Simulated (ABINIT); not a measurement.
# Li3OBr (Pm-3m): G0W0 in ABINIT against the exchange cutoff

Wanted: the cheapest exchange cutoff that holds the gap of Li3OBr (Pm-3m).

Program: ABINIT 10.8.3. Level of theory: LDA and many-body steps on it, plane waves. Results are calculated unless marked as measured.

This is a report of a sequence of runs, with most program output left out.

## (1) Starting point

The structure is cubic, space group Pm-3m (No. 221). Conventional cell: a = 3.949 Å, b = 3.949 Å, c = 3.949 Å, α = 90.00°, β = 90.00°, γ = 90.00°. Nearest to Li lie 2 O at 1.97 Å and 8 Li at 2.79 Å and 4 Br at 2.79 Å. Nearest to Br lie 12 Li at 2.79 Å. Nearest to O lie 6 Li at 1.97 Å. Farther neighbours and most contacts between anions are not listed.

As a file:

```cif
data_structure
_symmetry_space_group_name_H-M 'P 1'
_symmetry_Int_Tables_number 1
_cell_length_a 3.9486
_cell_length_b 3.9486
_cell_length_c 3.9486
_cell_angle_alpha 90.000
_cell_angle_beta 90.000
_cell_angle_gamma 90.000
_cell_volume 61.57
loop_
_atom_site_label
_atom_site_type_symbol
_atom_site_fract_x
_atom_site_fract_y
_atom_site_fract_z
_atom_site_occupancy
Li1 Li 0.50000 0.00000 0.00000 1
Li2 Li 0.00000 0.00000 0.50000 1
Li3 Li 0.00000 0.50000 0.00000 1
Br4 Br 0.50000 0.50000 0.50000 1
O5 O 0.00000 0.00000 0.00000 1
```

The cell and positions are those that the Materials Project relaxed with its own functionals (PBE, PBE+U or r2SCAN), kept fixed.

## (2) Screening, 2×2×2 mesh, 36 bands, screening to 106.1 eV

This step: ABINIT 10.8.3; RPA screening on LDA, plane waves, norm-conserving pseudopotentials.

The RPA dielectric matrix is built and inverted for each q.

Contents of run.abi:

```
acell 3*1.0 Angstrom
rprim 
  3.948643000000 0.000000000000 0.000000000000
  0.000000000000 3.948643000000 0.000000000000
  0.000000000000 0.000000000000 3.948643000000
ntypat 3
znucl 3 35 8
natom 5
typat 1 1 1 2 3
xred 
  0.500000000000 0.000000000000 0.000000000000
  0.000000000000 0.000000000000 0.500000000000
  0.000000000000 0.500000000000 0.000000000000
  0.500000000000 0.500000000000 0.500000000000
  0.000000000000 0.000000000000 0.000000000000
pp_dirpath "pseudos"
pseudos "Li.upf, Br.upf, O.upf"
ecut 36
ngkpt 2 2 2
nshiftk 1
shiftk 0 0 0
kptopt 1
chksymbreak 0
istwfk *1
occopt 1
irdwfk 1
optdriver 3
nband 36
ecuteps 3.9
inclvkb 2
awtr 1
symchi 1
indata_prefix "in"
outdata_prefix "out"
tmpdata_prefix "tmp"
```

Run with:

```sh
$ OMP_NUM_THREADS=1 mpirun -n 4 abinit run.abi > log
```

It took 6 s on 4 MPI ranks of Arm Neoverse N1, shared host; peak memory 0.24 GiB.

This step gave:

```yaml
eps_infinity_with_local_fields_on_this_mesh_along_the_program_s_q_direction: 4.470
the_same_without_local_fields: 5.010
plasma_frequency: 22.20 eV
plane_waves_in_the_screening_matrix: 171
```

Local fields lower ε∞ by 11 %. On a Γ-centred mesh this coarse the value itself is usually too large, while a short band sum pulls it down.

## (3) 3.6 Ha

This step: G0W0 on LDA, plane waves, norm-conserving pseudopotentials.

Changes to run.abi since step 2:

```diff
@@ -26,8 +26,17 @@
 irdwfk 1
-optdriver 3
+optdriver 4
 nband 36
+gwcalctyp 0
+ecutsigx 3.6
+symsigma 1
+nkptgw 2
+kptgw 
+  0.5000000000 0.5000000000 0.0000000000
+  0.0000000000 0.0000000000 0.0000000000
+bdgw 
+  10 13
+  9 14
 ecuteps 3.9
-inclvkb 2
-awtr 1
-symchi 1
+irdscr 1
+ppmodel 1
 indata_prefix "in"
```

Run time: 4.9 s. Hardware: 4 MPI ranks; peak memory 0.23 GiB.

This step gave:

| Item | Value |
| --- | --- |
| G0W0 gap on the points computed | 4.674 eV |
| starting gap on the mesh | 4.253 eV |
| k of the valence top | 0.5, 0.5, 0 |
| k of the conduction bottom | 0.5, 0.5, 0 |
| Z at the valence top | 0.772 |
| Z at the conduction bottom | 0.84 |
| least direct G0W0 gap on the computed points | 4.674 eV |

## (4) 7.2 Ha

Changes to run.abi since step 3:

```diff
@@ -29,3 +29,3 @@
 gwcalctyp 0
-ecutsigx 3.6
+ecutsigx 7.2
 symsigma 1
```

Elapsed: 5.1 s, on 4 MPI ranks; peak memory 0.23 GiB.

Numbers from this step:

```yaml
g0w0_gap_on_the_points_computed: 5.546 eV
starting_gap_on_the_mesh: 4.253 eV
k_of_the_valence_top: 0.5, 0.5, 0
k_of_the_conduction_bottom: 0.5, 0.5, 0
z_at_the_valence_top: 0.771
z_at_the_conduction_bottom: 0.84
least_direct_g0w0_gap_on_the_computed_points: 5.546 eV
```

## (5) 14.4 Ha

The self-energy is evaluated for the states that the input lists, and the levels follow from it, in one-shot runs by the linearised quasiparticle equation.

Changes to run.abi since step 4:

```diff
@@ -29,3 +29,3 @@
 gwcalctyp 0
-ecutsigx 7.2
+ecutsigx 14.4
 symsigma 1
```

Elapsed: 5.2 s, on 4 MPI ranks; peak memory 0.23 GiB; 20 s of CPU time.

This step gave:

```
G0W0 gap on the points computed              : 5.939 eV
starting gap on the mesh                     : 4.253 eV
k of the valence top                         : 0.5, 0.5, 0
k of the conduction bottom                   : 0.5, 0.5, 0
least direct G0W0 gap on the computed points : 5.939 eV
```

The gap on the mesh goes from 4.25 eV to 5.94 eV, a correction of +1.69 eV.

## (6) 25.2 Ha

Changes to run.abi since step 5:

```diff
@@ -29,3 +29,3 @@
 gwcalctyp 0
-ecutsigx 14.4
+ecutsigx 25.2
 symsigma 1
```

Run time: 5.4 s. Hardware: 4 MPI ranks; peak memory 0.21 GiB.

This step gave:

| Item | Value |
| --- | --- |
| G0W0 gap on the points computed | 6.042 eV |
| starting gap on the mesh | 4.253 eV |
| k of the valence top | 0.5, 0.5, 0 |
| k of the conduction bottom | 0.5, 0.5, 0 |
| least direct G0W0 gap on the computed points | 6.042 eV |

Against the run before, the gap moves by +0.103 eV.

## (7) 36 Ha

Changes to run.abi since step 6:

```diff
@@ -29,3 +29,3 @@
 gwcalctyp 0
-ecutsigx 25.2
+ecutsigx 36
 symsigma 1
```

Elapsed: 5.6 s, on 4 MPI ranks; peak memory 0.23 GiB; 22 s of CPU time.

This step gave:

| Property | Result |
| --- | --- |
| G0W0 gap on the points computed | 6.055 eV |
| starting gap on the mesh | 4.253 eV |
| k of the valence top | 0.5, 0.5, 0 |
| k of the conduction bottom | 0.5, 0.5, 0 |
| least direct G0W0 gap on the computed points | 6.055 eV |

Against the run before, the gap moves by +0.013 eV.

## (8) The runs together

Times are wall times on 4 MPI ranks of Arm Neoverse N1, shared host, good to a factor of about two. A run's time includes the screening step that it read.

```
    run   mesh  bands  screening cutoff (eV)  DFT gap (eV)  gap on the mesh (eV)  direct (eV)  ε∞ used  time
 3.6 Ha  2×2×2     36                  106.1         4.253                 4.674        4.674     4.47  11 s
 7.2 Ha  2×2×2     36                  106.1         4.253                 5.546        5.546     4.47  11 s
14.4 Ha  2×2×2     36                  106.1         4.253                 5.939        5.939     4.47  11 s
25.2 Ha  2×2×2     36                  106.1         4.253                 6.042        6.042     4.47  11 s
  36 Ha  2×2×2     36                  106.1         4.253                 6.055        6.055     4.47  12 s
```

## (9) Outcome

```
3.6 Ha       : 4.674 eV
7.2 Ha       : 5.546 eV
14.4 Ha      : 5.939 eV
25.2 Ha      : 6.042 eV
36 Ha        : 6.055 eV
known limits : not at the basis limit; no spin-orbit coupling; coarse k mesh
```

In words: The setting moved: exchange cutoff. From 3.6 Ha to 36 Ha the gap moves by +1.38 eV. The last step still moves it by +0.013 eV. Bands and screening cutoff are coupled, so a series along one setting does not show full convergence. Below the screening cutoff the correlation part is cut too. Bands and cutoff are finite, so the gap is not at the basis limit. The miss can reach some tenths of an eV and take either sign; the mesh is an error of its own. In the G0W0 runs levels were corrected at 2 k points alone, so a gap called «on the mesh» is the least over those, and an edge elsewhere would be missed. The 2×2×2 mesh is coarse for this cell, which bears on the long-range parts of exchange and screening. The many-body steps are scalar-relativistic: spin-orbit coupling is not in them.

[Paths, hosts, dates, memory and timing lines, banners, echoed tables and standing remarks are left out of the program output.]

[Logs are printed without paths, hosts, clocks, repeated set-up lines and the standing remarks that a program may print on its own settings, such as how far it seeks lower states.]

[Runs of the session that timed out or met a known fault of the program may be left out.]

[Hosts, paths, dates, database ids (printed as entryN), source tags and the programs' standing remarks are cut or masked in the printed files.]

[G0W0 gaps are taken among the corrected bands and points alone; a level outside them can change the order at an edge.]

[Where the unnamed code stands beside ABINIT at settings called matched, ABINIT's density can come from a denser mesh and the files from another edition; pairs whose starting gaps differed by over 0.03 eV were left out, so agreement reads better than it is.]
